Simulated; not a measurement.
GaS (P6_3/mmc), computed twice by G0W0.

```yaml
crystal:
  lattice:
    - [3.58500, 0.00000, 0.00000]
    - [-1.79250, 3.10470, 0.00000]
    - [0.00000, 0.00000, 15.50000]
  atoms:
    - { symbol: Ga, position: [0.33333, 0.66667, 0.17000] }
    - { symbol: Ga, position: [0.66667, 0.33333, 0.67000] }
    - { symbol: Ga, position: [0.33333, 0.66667, 0.33000] }
    - { symbol: Ga, position: [0.66667, 0.33333, 0.83000] }
    - { symbol: S, position: [0.33333, 0.66667, 0.60000] }
    - { symbol: S, position: [0.66667, 0.33333, 0.10000] }
    - { symbol: S, position: [0.33333, 0.66667, 0.90000] }
    - { symbol: S, position: [0.66667, 0.33333, 0.40000] }
```

The cell and positions come from the Crystallography Open Database and are kept as given unless a step says otherwise. PAW set soft_2, made with PBE.

The first (start PBE, 6×6×2 mesh, 1278 empty bands, screening to 220 eV; 1 × NVIDIA H100 80GB HBM3 (shared by 3 runs) with 3 threads of AMD EPYC 7R13 (Zen 3), shared host) gave, on its mesh: starting gap 1.58 eV, G0W0 gap 2.46 eV, RPA ε∞ (mean) 6.32, 85 s.

Q: The second changes empty bands from 1278 to 594 and screening cutoff (eV) from 220.0 to 132. What does it give?

It gave: starting gap 1.58 eV, G0W0 gap 2.39 eV, RPA ε∞ (mean) 6.32, 39 s. The G0W0 gap moves by −0.07 eV, +0.00 eV from the start and −0.07 eV from the correction. Σc changes by +0.15 eV at the valence top and +0.09 eV at the conduction bottom, and Σx − Vxc between them by +0.00 eV.

Limits: not at the basis limit; no spin-orbit coupling.

[Paths, hosts, dates, memory and timing lines, banners, echoed tables and standing remarks are left out of the program output.]

[Logs are printed without paths, hosts, clocks, repeated set-up lines and the standing remarks that a program may print on its own settings, such as how far it seeks lower states.]

[Runs of the session that timed out or met a known fault of the program may be left out.]

[Cells called generated may have been cut or substituted from an entry of the Crystallography Open Database or the Materials Project.]

[Hosts, paths, dates, database ids (printed as entryN), source tags and the programs' standing remarks are cut or masked in the printed files.]
